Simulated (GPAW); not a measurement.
## Cost against accuracy in the optics of KTaO3

Settings are changed, step by step, from a base run on KTaO3.

Program: GPAW 26.7.0. Level of theory: DFT, PBE, plane-wave PAW (GPAW data sets), scalar-relativistic, RPA, optical limit. Results are calculated unless marked as measured.

## (1) Set-up

It takes space group Pm-3m (No. 221, cubic). Conventional cell: a = 3.988 Å, b = 3.988 Å, c = 3.988 Å, α = 90.00°, β = 90.00°, γ = 90.00°. Nearest to Ta lie 6 O at 1.99 Å. K has 12 O at 2.82 Å nearest. Nearest to O lie 2 Ta at 1.99 Å and 4 K at 2.82 Å. Farther neighbours and most contacts between anions are not listed.

## (2) Ground state

The self-consistent density comes first; it also tells whether there is a gap, which decides the occupations and the need for a Drude term.

This step: DFT, PBE, plane-wave PAW (GPAW data sets), scalar-relativistic, ground state (GPAW 26.7.0).

gs.py

```python
from ase import Atoms
from ase.dft.bandgap import bandgap
from gpaw import GPAW, PW, FermiDirac

atoms = Atoms(['Ta', 'K', 'O', 'O', 'O'],
              cell=[[3.988300000000, 0.000000000000, 0.000000000000],
                    [0.000000000000, 3.988300000000, 0.000000000000],
                    [0.000000000000, 0.000000000000, 3.988300000000]],
              scaled_positions=[[0.000000000000, 0.000000000000, 0.000000000000],
                                [0.500000000000, 0.500000000000, 0.500000000000],
                                [0.000000000000, 0.000000000000, 0.500000000000],
                                [0.000000000000, 0.500000000000, 0.000000000000],
                                [0.500000000000, 0.000000000000, 0.000000000000]],
              pbc=[True, True, True])
atoms.calc = GPAW(mode=PW(500), xc='PBE', kpts={'size': (6, 6, 6), 'gamma': True},
                  occupations=FermiDirac(0.05), maxiter=150, txt='gs.txt')
print('energy (eV)', atoms.get_potential_energy())
print('Fermi level (eV)', atoms.calc.get_fermi_level())
print('valence electrons', atoms.calc.get_number_of_electrons())
print('gap (eV)', bandgap(atoms.calc, output=None)[0])
print('direct gap (eV)', bandgap(atoms.calc, direct=True, output=None)[0])
atoms.calc.write('gs.gpw')
```

Run with:

```bash
> OMP_NUM_THREADS=1 python gs.py
```

Numbers of over 12 decimals in the logs are rounded to 6 here.

What it wrote:

```text
__  _  _
 | _ |_)|_||  |
 |__||  | ||/\| - 26.7.0

Versions:
  Python: 3.12.14
  ASE:    3.29.0
  Numpy:  2.5.5
  Scipy:  1.18.1
  Libxc:  7.0.0

Input parameters:
  mode=PW(ecut=500.0),
  kpts=MonkhorstPack(size=(6, 6, 6), gamma=True),
  maxiter=150,
  occupations=Occupations(name='fermi-dirac', width=0.05, fixmagmom=False),
  xc=XC(name='PBE')

Diagonalizing LCAO Hamiltonian
Converting LCAO to pw mode
   .---------.
[...]
|         26 |        13.479 |     0.000 |
|         27 |        13.479 |     0.000 |

Gap: 2.180 eV
Transition (v -> c):
  (s=0, k=18, n=19, [0.50, 0.50, 0.33]) -> (s=0, k=0, n=20, [0.00, 0.00, 0.00])
Direct/indirect transitions are different
Direct gap: 2.802 eV
Transition at: (s=0, k=0, n=19, [0.00, 0.00, 0.00])

--- standard output ---
energy (eV) -38.679652
Fermi level (eV) 6.458397
valence electrons 40.0
gap (eV) 2.179888
direct gap (eV) 2.801823
[key lines of the parts left out:]
Converged in 9 steps
Free energy:     -38.679652
dipole moment: (-36.877696, -36.877696, -36.877696)  # |e|*Ang
```

Elapsed: 16 s, on 1 thread of Arm Neoverse V2, shared host; peak memory 0.16 GiB.

Numbers from this step:

* energy: -38.68 eV
* Fermi energy: 6.458 eV
* gap on the k-mesh: 2.180 eV
* direct gap on the mesh: 2.802 eV
* electrons: 40

There is a gap, 2.18 eV on this mesh (points off the mesh can give less), so no carriers' term is needed.

## (3) Bands for the response

At the fixed density, many empty bands are solved on the mesh of the response, since the spectrum sums over them.

This step: DFT, PBE, plane-wave PAW (GPAW data sets), scalar-relativistic, bands at fixed density (GPAW 26.7.0).

nscf.py

```python
from ase.dft.bandgap import bandgap
from gpaw import GPAW, FermiDirac

calc = GPAW('gs.gpw').fixed_density(kpts={'size': (8, 8, 8), 'gamma': True}, nbands=49, convergence={'bands': 43},
                                    occupations=FermiDirac(0.001), txt='nscf.txt')
print('gap (eV)', bandgap(calc, output=None)[0])
print('direct gap (eV)', bandgap(calc, direct=True, output=None)[0])
print('top band over the Fermi level (eV)', min(calc.get_eigenvalues(kpt=k)[42] for k in range(len(calc.get_ibz_k_points()))) - calc.get_fermi_level())
calc.write('full.gpw', mode='all')
```

Run with:

```bash
> OMP_NUM_THREADS=1 python nscf.py
```

What it wrote:

```text
Diagonalizing LCAO Hamiltonian
Converting LCAO to pw mode
convergence criteria:
- Maximum integral of absolute [eigenst]ate change: 4e-08 eV^2 / valence electron
maximum number of iterations: 150

SCF iterations
|iter     |      energy | eigst |  dens |
|iter:   1||             | +3.02 |       |
|iter:   2||             | +1.86 |       |
|iter:   3||             | +0.77 |       |
[...]
|iter:  10||             | -6.66 |       |
|iter:  11||             | -7.36 |       |
|iter:  12||             | -7.92c|       |
SCF steps: 12
  __  _  _
 | _ |_)|_||  |
 |__||  | ||/\| - 26.7.0

Versions:
  Python: 3.12.14
  ASE:    3.29.0
  Numpy:  2.5.5
  Scipy:  1.18.1
  Libxc:  7.0.0

Input parameters:
  mode=PW(ecut=500.0),
  convergence={'bands': 43},
  gpts=array([21, 21, 21]),
  kpts=MonkhorstPack(size=(8, 8, 8), gamma=True),
  maxiter=150,
  nbands=49,
  occupations=Occupations(name='fermi-dirac', width=0.001, fixmagmom=False),
  parallel={},
  xc=XC(name='PBE')

--- standard output ---
gap (eV) 2.175612
direct gap (eV) 2.801823
top band over the Fermi level (eV) 22.029373
```

The job ended after 50 s (1 thread; peak memory 0.21 GiB).

Read-outs, printed or worked out from the files:

```
gap on the k-mesh : 2.176 eV
```

## (4) Dielectric function, RPA

Transitions between filled and empty bands, summed over the zone, give the optical response, so mesh, band count and broadening shape it.

The induced potential is part of this response.

This step: DFT, PBE, plane-wave PAW (GPAW data sets), scalar-relativistic, RPA, optical limit (GPAW 26.7.0).

df.py

```python
from gpaw.response.df import DielectricFunction

df = DielectricFunction('full.gpw', frequencies={'type': 'nonlinear', 'domega0': 0.03, 'omega2': 8},
                        ecut=60,
                        eta=0.1,
                        nbands=43,
                        txt='df.txt')
for direction in ['x']:
    df.get_dielectric_function(xc='RPA', direction=direction, filename=f'df_{direction}.csv')
```

Run with:

```bash
> OMP_NUM_THREADS=1 python df.py
```

What it wrote:

```text
Using integrator: PointIntegrator
NonLinearFrequencyDescriptor(from 0.000 to 92.916 eV, 534 points)
Nonperiodic BCs:  [False False False]
Using integrator: PointIntegrator
NonLinearFrequencyDescriptor(from 0.000 to 92.916 eV, 534 points)
Nonperiodic BCs:  [False False False]

Calculating chi0 body with:
    Ground state adapter containing:
    Number of spins: 1
    Number of kpoints: 512
    Number of irreducible kpoints: 35
    Number of completely occupied states: 20
    Number of partially occupied states: 20

    Linear response parametrization:
    q_c: [0.0, 0.0, 0.0]
[...]
Calculating chi0 optical extensions with:
    Ground state adapter containing:
    Number of spins: 1
    Number of kpoints: 512
    Number of irreducible kpoints: 35
    Number of completely occupied states: 20
    Number of partially occupied states: 20

    Linear response parametrization:
    Number of frequency points: 534
    Planewave cutoff: 60.0
    Number of bands: 43
    Number of planewaves: 81
    Broadening (eta): 0.1
Integrating chi0 head and wings.

Symmetries of q_c:
    Direct symmetries (Uq -> q): 48
    Indirect symmetries (TUq -> q): 0
In total 48 allowed symmetries.

35 groups of equivalent kpoints. 93.1640625% reduction.

Integral kind: spectral function wings
```

Wall time 11 s (1 thread); peak memory 0.42 GiB.

Numbers from this step:

```
electronic dielectric constant ε∞, mean over x, y and z (by symmetry where fewer were run) : 4.692
main peak of Im epsilon, first axis                                                        : 5.114 eV
```

The Im ε, E ∥ x has structure finer than the step of the table below, so its rows give means over 0.5 eV, whole bins alone (the curve runs from 0 to 21.9 eV). Peaks (eV: height): 3.94: 6.47, 5.12: 7.23, 5.97: 6.39, 8.21: 3.06, 9.22: 4.42, 10.38: 5.79.

Values under the direct gap are tails of Lorentzian lines. Table of Im ε, E ∥ x by photon energy; means over each step:

photon energy (eV), Im ε, E ∥ x and a bar:
```
      0.5       0.01 
      1.0       0.03 
      1.5       0.05 
      2.0       0.09 
      2.5       0.26 #
      3.0       1.52 ########
      3.5       1.81 ##########
      4.0       5.36 #############################
      4.5       2.13 ###########
      5.0       5.46 #############################
      5.5       3.65 ###################
      6.0       5.63 ##############################
      6.5       2.81 ###############
      7.0       0.96 #####
      7.5       1.47 ########
      8.0       2.16 ###########
      8.5       2.19 ############
      9.0       3.97 #####################
      9.5       3.90 #####################
     10.0       3.97 #####################
     10.5       4.76 #########################
     11.0       2.32 ############
     11.5       1.68 #########
     12.0       1.59 ########
     12.5       1.53 ########
     13.0       1.74 #########
     13.5       1.87 ##########
     14.0       1.71 #########
     14.5       1.16 ######
     15.0       1.14 ######
     15.5       1.13 ######
     16.0       0.94 #####
     16.5       1.21 ######
     17.0       1.37 #######
     17.5       1.16 ######
     18.0       1.28 #######
     18.5       1.01 #####
     19.0       1.09 ######
     19.5       1.08 ######
     20.0       1.15 ######
     20.5       1.04 #####
     21.0       1.03 #####
     21.5       0.98 #####
```

## (5) ALDA kernel

The adiabatic LDA kernel adds short-range exchange and correlation to the response; in crystals it binds no excitons.

This step: DFT, PBE, plane-wave PAW (GPAW data sets), scalar-relativistic, linear-response TDDFT with the ALDA kernel, optical limit (GPAW 26.7.0).

df.py: that of step 4 with these lines changed.

```diff
@@ -8,2 +8,2 @@
 for direction in ['x']:
-    df.get_dielectric_function(xc='RPA', direction=direction, filename=f'df_{direction}.csv')
+    df.get_dielectric_function(xc='ALDA', direction=direction, filename=f'df_{direction}.csv')
```

Run with:

```bash
> OMP_NUM_THREADS=1 python df.py
```

What it wrote:

```text
Using integrator: PointIntegrator
NonLinearFrequencyDescriptor(from 0.000 to 92.916 eV, 534 points)
Nonperiodic BCs:  [False False False]
Using integrator: PointIntegrator
NonLinearFrequencyDescriptor(from 0.000 to 92.916 eV, 534 points)
Nonperiodic BCs:  [False False False]

Calculating chi0 body with:
    Ground state adapter containing:
    Number of spins: 1
    Number of kpoints: 512
    Number of irreducible kpoints: 35
    Number of completely occupied states: 20
    Number of partially occupied states: 20

    Linear response parametrization:
    q_c: [0.0, 0.0, 0.0]
[...]
Calculating chi0 optical extensions with:
    Ground state adapter containing:
    Number of spins: 1
    Number of kpoints: 512
    Number of irreducible kpoints: 35
    Number of completely occupied states: 20
    Number of partially occupied states: 20

    Linear response parametrization:
    Number of frequency points: 534
    Planewave cutoff: 60.0
    Number of bands: 43
    Number of planewaves: 81
    Broadening (eta): 0.1
Integrating chi0 head and wings.

Symmetries of q_c:
    Direct symmetries (Uq -> q): 48
    Indirect symmetries (TUq -> q): 0
In total 48 allowed symmetries.

35 groups of equivalent kpoints. 93.1640625% reduction.

Integral kind: spectral function wings
```

Elapsed: 15 s, on 1 thread; peak memory 0.95 GiB.

This step gave:

```
electronic dielectric constant ε∞, mean over x, y and z (by symmetry where fewer were run) : 4.802
main peak of Im epsilon, first axis                                                        : 5.107 eV
```

The Im ε has structure finer than the step of the table below, so its rows give means over 1 eV, whole bins alone (the curve runs from 0 to 21.9 eV). Peaks (eV: height): base run 3.9: 6.47, 5.1: 7.23, 6.0: 6.39, 8.2: 3.06, 9.2: 4.42, 10.4: 5.79; ALDA kernel 3.9: 6.68, 5.1: 7.53, 6.0: 6.59, 8.2: 3.08, 10.4: 5.85.

The runs together. Im ε against photon energy; means over each step:

| photon energy (eV) | base run | ALDA kernel |
| --- | --- | --- |
| 1 | 0.0269 | 0.0278 |
| 2 | 0.0967 | 0.0998 |
| 3 | 1.18 | 1.21 |
| 4 | 3.77 | 3.90 |
| 5 | 4.27 | 4.48 |
| 6 | 4.60 | 4.65 |
| 7 | 1.23 | 1.17 |
| 8 | 2.04 | 2.05 |
| 9 | 3.58 | 3.71 |
| 10 | 4.24 | 4.39 |
| 11 | 2.62 | 2.63 |
| 12 | 1.62 | 1.74 |
| 13 | 1.70 | 1.80 |
| 14 | 1.63 | 1.62 |
| 15 | 1.13 | 1.14 |
| 16 | 1.00 | 1.03 |
| 17 | 1.32 | 1.38 |
| 18 | 1.18 | 1.22 |
| 19 | 1.04 | 1.12 |
| 20 | 1.12 | 1.28 |
| 21 | 1.01 | 1.24 |

ε∞ goes from 4.69 to 4.80 and the main peak stays at 5.11 eV, at about the same cost with the bands' step included (this step alone took 15 s, against 11 s).

## (6) Results

| Quantity | Value |
| --- | --- |
| electronic dielectric constant ε∞, mean over x, y and z (by symmetry where fewer were run) (RPA) | 4.69 |
| main peak of Im epsilon, first axis | 5.11 eV |

**Reading.** ε∞ moves in “ALDA kernel” (+2 %). On the mesh the gap is 2.18 eV and the least direct gap 2.80 eV, so on this mesh the band edges lie at different points. In the base spectrum excitons and phonon-assisted transitions are missing; PBE gaps are as a rule too small, which pulls the onset down and ε∞ up. Spin-orbit coupling is left out although heavy atoms are present. The sum runs over mesh points, so small or evenly spaced maxima can still be ripples of the mesh. The curves end at 22 eV, about where the summed bands run out. In this version of GPAW the matrix elements of the optical limit are incomplete, which can lower ε − 1 by up to a tenth where first-row anions or d states rule, and shift it by more in d metals.

[Machine, clock and banner lines and Python warnings are left out of the logs.]

[Logs are printed without paths, hosts, clocks, repeated set-up lines and the standing remarks that a program may print on its own settings, such as how far it seeks lower states.]

[Hosts, paths, dates, database ids (printed as entryN), source tags and the programs' standing remarks are cut or masked in the printed files.]
